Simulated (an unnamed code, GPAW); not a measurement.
**Accuracy in the optics of NaTaO2 (model structure)**

Aim: to see which settings the spectrum of NaTaO2 (model structure) depends on. The structure is a model built here, which may or may not match a known phase. It was built so: All Li replaced by Na and V replaced by Ta in the R-3m structure of LiVO2. The cell is first relaxed with the unnamed code.

Method: DFT, revPBE, plane-wave PAW (GPAW data sets), scalar-relativistic, RPA, optical limit, in GPAW 26.7.0.

### 1. The structure

Symmetry: R-3m, No. 166, trigonal system. The conventional cell has a = 3.177 Å, b = 3.177 Å, c = 16.544 Å, α = 90.00°, β = 90.00°, γ = 120.00°. Nearest to Ta lie 6 O at 2.22 Å. Nearest to Na lie 6 O at 2.38 Å. O has 3 Ta at 2.22 Å and 3 Na at 2.38 Å nearest. All Li replaced by Na and V replaced by Ta in the R-3m structure of LiVO2. Farther neighbours and most contacts between anions are not listed.

As a file:

```cif
data_structure
_symmetry_space_group_name_H-M 'P 1'
_symmetry_Int_Tables_number 1
_cell_length_a 5.8118
_cell_length_b 5.8118
_cell_length_c 5.8118
_cell_angle_alpha 31.728
_cell_angle_beta 31.728
_cell_angle_gamma 31.728
_cell_volume 48.22
loop_
_atom_site_label
_atom_site_type_symbol
_atom_site_fract_x
_atom_site_fract_y
_atom_site_fract_z
_atom_site_occupancy
Ta1 Ta 0.50000 0.50000 0.50000 1
Na2 Na 0.00000 0.00000 0.00000 1
O3 O 0.75820 0.75820 0.75820 1
O4 O 0.24180 0.24180 0.24180 1
```

### 2. Relaxation

Spectra hang on bond lengths, so the cell is first brought to its minimum.

This step: DFT, revPBE, plane-wave PAW, default files, scalar-relativistic, relaxation (unnamed code).

input.yaml

```yaml
crystal:
  lattice:
    - [1.5886819006, 0.9172259213, 5.5146872503]
    - [-1.5886819006, 0.9172259213, 5.5146872503]
    - [0.0, -1.8344518476, 5.5146872494]
  atoms:
    - { symbol: Ta, position: [0.5, 0.5, 0.5] }
    - { symbol: Na, position: [0.0, 0.0, 0.0] }
    - { symbol: O, position: [0.7582, 0.7582, 0.7582] }
    - { symbol: O, position: [0.2418, 0.2418, 0.2418] }
kpoints:
  mp_grid: { grid: [8, 8, 8] }
scf:
  occupations: { method: fermi_dirac, width: 0.05 }
hamiltonian:
  xc: revpbe
output:
  forces: true
  stress: true
relax:
  f_tol: 0.02
  max_steps: 50
  cell: {}
```

Command:

```bash
$ dft run input.yaml --threads 1 --pin off --max-ram 4096MiB --backend cpu --events-out ev --progress --plain --runs-dir out
```

Numbers of over 12 decimals in the logs are rounded to 6 here.

The program printed:

```text
[...]
F+E_penalty+E_count = -12569.69356676 eV   max|allowed force component| = 3.004e-4 eV/Å   (the final SCF, on the basis selected at the relaxed cell)
  cell:  # Å, volume = 45.7129 Å³
    - [1.476068, 0.852208, 6.056691]
    - [-1.476068, 0.852208, 6.056691]
    - [0, -1.704416, 6.056691]
  atoms:
    - { symbol: Ta, position: [0.5, 0.5, 0.5] }
    - { symbol: Na, position: [0, 0, 0] }
    - { symbol: O, position: [0.756892, 0.756892, 0.756892] }
    - { symbol: O, position: [0.243108, 0.243108, 0.243108] }
[key lines of the parts left out:]
SCF converged after 6 iterations
Free energy (F): -12569.693567 eV
Fermi energy:    13.339264 eV
P = ⅓ Tr σ = 0.0120 GPa (0.120 kbar)
```

It took 29 s on 1 thread of Arm Neoverse V2, shared host; peak memory 0.36 GiB.

Step by step:

```tsv
step	energy less that of the first step (eV)	largest force component (eV/Å)	pressure (GPa)	volume (Å³)
1	0.0000	0.1586	-6.81	48.22
2	-0.3249	0.4165	-0.52	46.25
3	-0.4120	0.3915	0.94	44.94
4	-0.4244	0.0731	-0.01	45.64
5	-0.4269	0.0147	-0.03	45.58
6	-0.4269	0.0004	0.01	45.59
7*	-0.4375	0.0012	0.24	45.59
8	-0.4383	0.0001	0.04	45.70
9	-0.4382	0.0001	0.00	45.71
10*	-0.4386	0.0003	0.01	45.71
```

Relaxation steps marked * repeat the geometry before them on a plane-wave basis chosen anew for their cell, so energy and pressure can jump there.

The run keeps the 12 symmetry operations that it works with, so distortions that break them were not tested.

```tsv
conventional cell, symmetrised	before	after	change
a (Å)	3.177	2.952	-7.1 %
b (Å)	3.177	2.952	-7.1 %
c (Å)	16.544	18.170	+9.8 %
volume (Å³/atom)	12.05	11.43	-5.2 %
```

The atoms that moved most (Å, as changes of fractional coordinates times the final cell):

```tsv
atom	dx	dy	dz	length
O4	0.000	0.000	0.024	0.024
O3	0.000	0.000	-0.024	0.024
```

Final coordinates:

```xyz
4
Lattice="1.4761 0.8522 6.0567 -1.4761 0.8522 6.0567 0.0000 -1.7044 6.0567" Properties=species:S:1:pos:R:3 pbc="T T T"
Ta    0.0000    0.0000    9.0850
Na    0.0000    0.0000    0.0000
O     0.0000    0.0000   13.7528
O     0.0000    0.0000    4.4173
```

The relaxation ends with a largest force component of 3.0e-4 eV/Å and a pressure of 0.01 GPa.

### 3. Ground state

First the ground state: is it a metal or has it a gap?

This step: DFT, revPBE, plane-wave PAW (GPAW data sets), scalar-relativistic, ground state (GPAW 26.7.0).

gs.py

```python
from ase import Atoms
from ase.dft.bandgap import bandgap
from gpaw import GPAW, PW, FermiDirac

atoms = Atoms(['Ta', 'Na', 'O', 'O'],
              cell=[[1.476067874886, 0.852208183010, 6.056691099000],
                    [-1.476067874886, 0.852208183010, 6.056691099000],
                    [0.000000000000, -1.704416371713, 6.056691098199]],
              scaled_positions=[[0.500000000000, 0.500000000000, 0.500000000000],
                                [0.000000000000, 0.000000000000, 0.000000000000],
                                [0.756892086400, 0.756892086400, 0.756892086400],
                                [0.243107913600, 0.243107913600, 0.243107913600]],
              pbc=[True, True, True])
atoms.calc = GPAW(mode=PW(450), xc='revPBE', kpts={'size': (9, 9, 9), 'gamma': True},
                  occupations=FermiDirac(0.05), maxiter=150, txt='gs.txt')
print('energy (eV)', atoms.get_potential_energy())
print('Fermi level (eV)', atoms.calc.get_fermi_level())
print('valence electrons', atoms.calc.get_number_of_electrons())
print('gap (eV)', bandgap(atoms.calc, output=None)[0])
print('direct gap (eV)', bandgap(atoms.calc, direct=True, output=None)[0])
atoms.calc.write('gs.gpw')
```

Command:

```bash
$ OMP_NUM_THREADS=1 python gs.py
```

The program printed:

```text
__  _  _
 | _ |_)|_||  |
 |__||  | ||/\| - 26.7.0

Versions:
  Python: 3.12.14
  ASE:    3.29.0
  Numpy:  2.5.5
  Scipy:  1.18.1
  Libxc:  7.0.0

Input parameters:
  mode=PW(ecut=450.000000),
  kpts=MonkhorstPack(size=(9, 9, 9), gamma=True),
  maxiter=150,
  occupations=Occupations(name='fermi-dirac', width=0.05, fixmagmom=False),
  xc=XC(name='revPBE')

Diagonalizing LCAO Hamiltonian
Converting LCAO to pw mode

[...]
| band index |      eig [eV] | occ [0-2] |
|          0 |       -60.032 |     2.000 |
|        ... |               |           |
|          8 |       -10.550 |     2.000 |
|          9 |         0.614 |     2.000 |
[...]
|         22 |        15.211 |     0.000 |
|         23 |        21.241 |     0.000 |

No gap
No difference between direct/indirect transitions

--- standard output ---
energy (eV) -26.362821
Fermi level (eV) 8.882013
valence electrons 32.0
gap (eV) 0.0
direct gap (eV) 0.0
[key lines of the parts left out:]
Converged in 10 steps
Free energy:     -26.366734
dipole moment: (-0.000000, 0.000000, -16.828403)  # |e|*Ang
```

Read-outs, printed or worked out from the files:

```
energy       : -26.36 eV
Fermi energy : 8.882 eV
electrons    : 32
```

There are states at the Fermi level within the smearing, so the occupations stay smeared and the carriers get a Drude term.

### 4. Bands for the response

At the fixed density, many empty bands are solved on the mesh of the response, since the spectrum sums over them.

This step: DFT, revPBE, plane-wave PAW (GPAW data sets), scalar-relativistic, bands at fixed density (GPAW 26.7.0).

nscf.py

```python
from ase.dft.bandgap import bandgap
from gpaw import GPAW, FermiDirac

calc = GPAW('gs.gpw').fixed_density(kpts={'size': (12, 12, 12), 'gamma': True}, nbands=46, convergence={'bands': 40},
                                    occupations=FermiDirac(0.05), txt='nscf.txt')
print('gap (eV)', bandgap(calc, output=None)[0])
print('direct gap (eV)', bandgap(calc, direct=True, output=None)[0])
print('top band over the Fermi level (eV)', min(calc.get_eigenvalues(kpt=k)[39] for k in range(len(calc.get_ibz_k_points()))) - calc.get_fermi_level())
calc.write('full.gpw', mode='all')
```

Command:

```bash
$ OMP_NUM_THREADS=1 python nscf.py
```

The program printed:

```text
Diagonalizing LCAO Hamiltonian
Converting LCAO to pw mode
convergence criteria:
- Maximum integral of absolute [eigenst]ate change: 4e-08 eV^2 / valence electron
maximum number of iterations: 150

SCF iterations
|iter     |      energy | eigst |  dens |
|iter:   1||             | +3.07 |       |
|iter:   2||             | +1.77 |       |
|iter:   3||             | +0.78 |       |
[...]
|iter:  10||             | -6.39 |       |
|iter:  11||             | -7.17 |       |
|iter:  12||             | -7.80c|       |
SCF steps: 12
  __  _  _
 | _ |_)|_||  |
 |__||  | ||/\| - 26.7.0

Versions:
  Python: 3.12.14
  ASE:    3.29.0
  Numpy:  2.5.5
  Scipy:  1.18.1
  Libxc:  7.0.0

Input parameters:
  mode=PW(ecut=450.000000),
  convergence={'bands': 40},
  gpts=array([32, 32, 32]),
  kpts=MonkhorstPack(size=(12, 12, 12), gamma=True),
  maxiter=150,
  nbands=46,
  occupations=Occupations(name='fermi-dirac', width=0.05, fixmagmom=False),
  parallel={},
  xc=XC(name='revPBE')

--- standard output ---
gap (eV) 0.0
direct gap (eV) 0.0
top band over the Fermi level (eV) 27.347995
```

### 5. Dielectric function, RPA

Local fields let the induced charge screen the field inside the cell, which as a rule lowers ε, most along directions where the density is uneven.

This step: DFT, revPBE, plane-wave PAW (GPAW data sets), scalar-relativistic, RPA, optical limit (GPAW 26.7.0).

df.py

```python
from gpaw.response.df import DielectricFunction

df = DielectricFunction('full.gpw', frequencies={'type': 'nonlinear', 'domega0': 0.03, 'omega2': 8},
                        ecut=30,
                        eta=0.1,
                        nbands=40,
                        rate=0.2,
                        txt='df.txt')
for direction in ['x', 'z']:
    df.get_dielectric_function(xc='RPA', direction=direction, filename=f'df_{direction}.csv')
```

Command:

```bash
$ OMP_NUM_THREADS=1 python df.py
```

The program printed:

```text
Using integrator: PointIntegrator
NonLinearFrequencyDescriptor(from 0.000 to 100.485 eV, 541 points)
Nonperiodic BCs:  [False False False]
Using integrator: PointIntegrator
NonLinearFrequencyDescriptor(from 0.000 to 100.485 eV, 541 points)
Nonperiodic BCs:  [False False False]
Using integrator: PointIntegrator

Calculating chi0 body with:
    Ground state adapter containing:
    Number of spins: 1
    Number of kpoints: 1728
    Number of irreducible kpoints: 189
    Number of completely occupied states: 15
    Number of partially occupied states: 18

[...]
Integral kind: spectral function wings

Calculating drude chi0 with:
    Number of frequency points:541
    Plasma frequency decay rate: 0.2 eV

    Ground state adapter containing:
    Number of spins: 1
    Number of kpoints: 1728
    Number of irreducible kpoints: 189
    Number of completely occupied states: 15
    Number of partially occupied states: 18

Symmetries of q_c:
    Direct symmetries (Uq -> q): 12
    Indirect symmetries (TUq -> q): 0
In total 12 allowed symmetries.

189 groups of equivalent kpoints. 89.0625% reduction.

Integral kind: intraband
Plasma frequency:
[[6.46+0.j 0.  -0.j 0.  -0.j]
 [0.  -0.j 6.46+0.j 0.  +0.j]
 [0.  -0.j 0.  +0.j 0.74-0.j]]
```

The Im ε has structure finer than the step of the table below, so its rows give means over 1 eV, whole bins alone (the curve runs from 0.619 to 27.3 eV). Peaks (eV: height): E ∥ x 4.1: 2.61, 6.4: 3.75, 8.3: 5.90, 8.6: 5.89, 9.2: 5.85, 9.7: 6.12, 16.3: 1.85; E ∥ z 3.0: 1.52, 7.8: 1.64, 10.2: 3.81, 12.3: 3.28, 13.5: 2.62, 17.9: 1.67, 22.7: 1.38.

Sum at mesh points, not converged in k. The Im ε by photon energy; means over each step:

```tsv
photon energy (eV)	E ∥ x	E ∥ z
2	4.12	0.293
3	1.59	0.981
4	1.74	0.602
5	1.61	0.650
6	2.43	0.613
7	4.13	1.16
8	5.43	1.39
9	5.40	2.33
10	4.02	3.46
11	1.56	3.13
12	1.10	2.92
13	1.19	2.38
14	1.44	2.16
15	1.18	1.35
16	1.51	1.34
17	1.49	1.53
18	1.25	1.43
19	0.966	1.04
20	0.756	0.742
21	0.793	0.897
22	1.02	1.08
23	0.983	1.25
24	0.633	0.997
25	0.531	1.02
26	0.575	0.763
```

### 6. Carrier damping, 0.01 eV

The Drude term's damping is changed.

df.py: that of step 5 with these lines changed.

```diff
@@ -6,5 +6,5 @@
                         nbands=40,
-                        rate=0.2,
+                        rate=0.01,
                         txt='df.txt')
-for direction in ['x', 'z']:
+for direction in ['x']:
     df.get_dielectric_function(xc='RPA', direction=direction, filename=f'df_{direction}.csv')
```

Command:

```bash
$ OMP_NUM_THREADS=1 python df.py
```

The program printed:

```text
Using integrator: PointIntegrator
NonLinearFrequencyDescriptor(from 0.000 to 100.485 eV, 541 points)
Nonperiodic BCs:  [False False False]
Using integrator: PointIntegrator
NonLinearFrequencyDescriptor(from 0.000 to 100.485 eV, 541 points)
Nonperiodic BCs:  [False False False]
Using integrator: PointIntegrator

Calculating chi0 body with:
    Ground state adapter containing:
    Number of spins: 1
    Number of kpoints: 1728
    Number of irreducible kpoints: 189
    Number of completely occupied states: 15
    Number of partially occupied states: 18

[...]
Integral kind: spectral function wings

Calculating drude chi0 with:
    Number of frequency points:541
    Plasma frequency decay rate: 0.01 eV

    Ground state adapter containing:
    Number of spins: 1
    Number of kpoints: 1728
    Number of irreducible kpoints: 189
    Number of completely occupied states: 15
    Number of partially occupied states: 18

Symmetries of q_c:
    Direct symmetries (Uq -> q): 12
    Indirect symmetries (TUq -> q): 0
In total 12 allowed symmetries.

189 groups of equivalent kpoints. 89.0625% reduction.

Integral kind: intraband
Plasma frequency:
[[6.46+0.j 0.  -0.j 0.  -0.j]
 [0.  -0.j 6.46+0.j 0.  +0.j]
 [0.  -0.j 0.  +0.j 0.74-0.j]]
```

The Im ε has structure finer than the step of the table below, so its rows give means over 1 eV, whole bins alone (the curve runs from 0.619 to 27.3 eV). Peaks (eV: height): base run 4.1: 2.61, 6.4: 3.75, 8.3: 5.90, 8.6: 5.89, 9.2: 5.85, 9.7: 6.12, 16.3: 1.85; carrier damping, 0.01 eV 4.1: 2.37, 6.4: 3.69, 8.3: 5.87, 8.6: 5.87, 9.2: 5.83, 9.7: 6.10, 16.3: 1.85.

The runs together. Im ε against photon energy; means over each step:

```tsv
photon energy (eV)	base run	carrier damping, 0.01 eV
2	4.12	1.92
3	1.59	0.980
4	1.74	1.49
5	1.61	1.48
6	2.43	2.35
7	4.13	4.08
8	5.43	5.40
9	5.40	5.38
10	4.02	4.01
11	1.56	1.55
12	1.10	1.09
13	1.19	1.18
14	1.44	1.43
15	1.18	1.17
16	1.51	1.50
17	1.49	1.49
18	1.25	1.25
19	0.966	0.964
20	0.756	0.754
21	0.793	0.791
22	1.02	1.02
23	0.983	0.982
24	0.633	0.632
25	0.531	0.530
26	0.575	0.574
```

### 7. Broadening, 0.3 eV

The broadening is typed; it stands in for lifetimes and for the finite mesh, and it sets peak heights.

df.py: that of step 6 with these lines changed.

```diff
@@ -4,5 +4,5 @@
                         ecut=30,
-                        eta=0.1,
+                        eta=0.3,
                         nbands=40,
-                        rate=0.01,
+                        rate=0.2,
                         txt='df.txt')
```

Command:

```bash
$ OMP_NUM_THREADS=1 python df.py
```

The program printed:

```text
Using integrator: PointIntegrator
NonLinearFrequencyDescriptor(from 0.000 to 100.485 eV, 541 points)
Nonperiodic BCs:  [False False False]
Using integrator: PointIntegrator
NonLinearFrequencyDescriptor(from 0.000 to 100.485 eV, 541 points)
Nonperiodic BCs:  [False False False]
Using integrator: PointIntegrator

Calculating chi0 body with:
    Ground state adapter containing:
    Number of spins: 1
    Number of kpoints: 1728
    Number of irreducible kpoints: 189
    Number of completely occupied states: 15
    Number of partially occupied states: 18

[...]
Integral kind: spectral function wings

Calculating drude chi0 with:
    Number of frequency points:541
    Plasma frequency decay rate: 0.2 eV

    Ground state adapter containing:
    Number of spins: 1
    Number of kpoints: 1728
    Number of irreducible kpoints: 189
    Number of completely occupied states: 15
    Number of partially occupied states: 18

Symmetries of q_c:
    Direct symmetries (Uq -> q): 12
    Indirect symmetries (TUq -> q): 0
In total 12 allowed symmetries.

189 groups of equivalent kpoints. 89.0625% reduction.

Integral kind: intraband
Plasma frequency:
[[6.46+0.j 0.  -0.j 0.  -0.j]
 [0.  -0.j 6.46+0.j 0.  +0.j]
 [0.  -0.j 0.  +0.j 0.74-0.j]]
```

The Im ε has structure finer than the step of the table below, so its rows give means over 0.5 eV, whole bins alone (the curve runs from 0.619 to 27.3 eV). Peaks (eV: height): base run 4.07: 2.61, 6.39: 3.75, 8.27: 5.90, 8.58: 5.89, 9.15: 5.85, 9.68: 6.12, 16.34: 1.85; broadening, 0.3 eV 8.21: 5.25.

The runs together. The Im ε by photon energy; means over each step:

```tsv
photon energy (eV)	base run	broadening, 0.3 eV
1.0	34.2	37.7
1.5	10.3	12.3
2.0	3.50	4.99
2.5	2.30	2.86
3.0	1.55	1.96
3.5	1.14	1.60
4.0	2.00	1.91
4.5	1.80	1.89
5.0	1.65	1.79
5.5	1.61	1.89
6.0	2.26	2.44
6.5	3.31	3.17
7.0	3.95	3.91
7.5	5.27	4.81
8.0	5.55	5.13
8.5	5.59	5.20
9.0	5.43	5.07
9.5	5.48	4.87
10.0	3.87	3.74
10.5	2.25	2.44
11.0	1.44	1.71
11.5	1.27	1.41
12.0	1.11	1.23
12.5	1.01	1.16
13.0	1.21	1.25
13.5	1.36	1.36
14.0	1.52	1.43
14.5	1.22	1.28
15.0	1.13	1.21
15.5	1.31	1.31
16.0	1.45	1.45
16.5	1.77	1.60
17.0	1.48	1.45
17.5	1.30	1.30
18.0	1.26	1.23
18.5	1.14	1.12
19.0	0.974	0.983
19.5	0.817	0.857
20.0	0.741	0.789
20.5	0.722	0.770
21.0	0.783	0.815
21.5	0.933	0.916
22.0	1.03	0.988
22.5	1.10	1.02
23.0	0.968	0.935
23.5	0.812	0.799
24.0	0.616	0.651
24.5	0.541	0.576
25.0	0.527	0.553
25.5	0.569	0.568
26.0	0.580	0.568
26.5	0.527	0.526
27.0	0.469	0.474
```

(Continued in part 2 of 2.)

[Machine, clock and banner lines and Python warnings are left out of the logs.]

[Logs are printed without paths, hosts, clocks, repeated set-up lines and the standing remarks that a program may print on its own settings, such as how far it seeks lower states.]

[Hosts, paths, dates, database ids (printed as entryN), source tags and the programs' standing remarks are cut or masked in the printed files.]
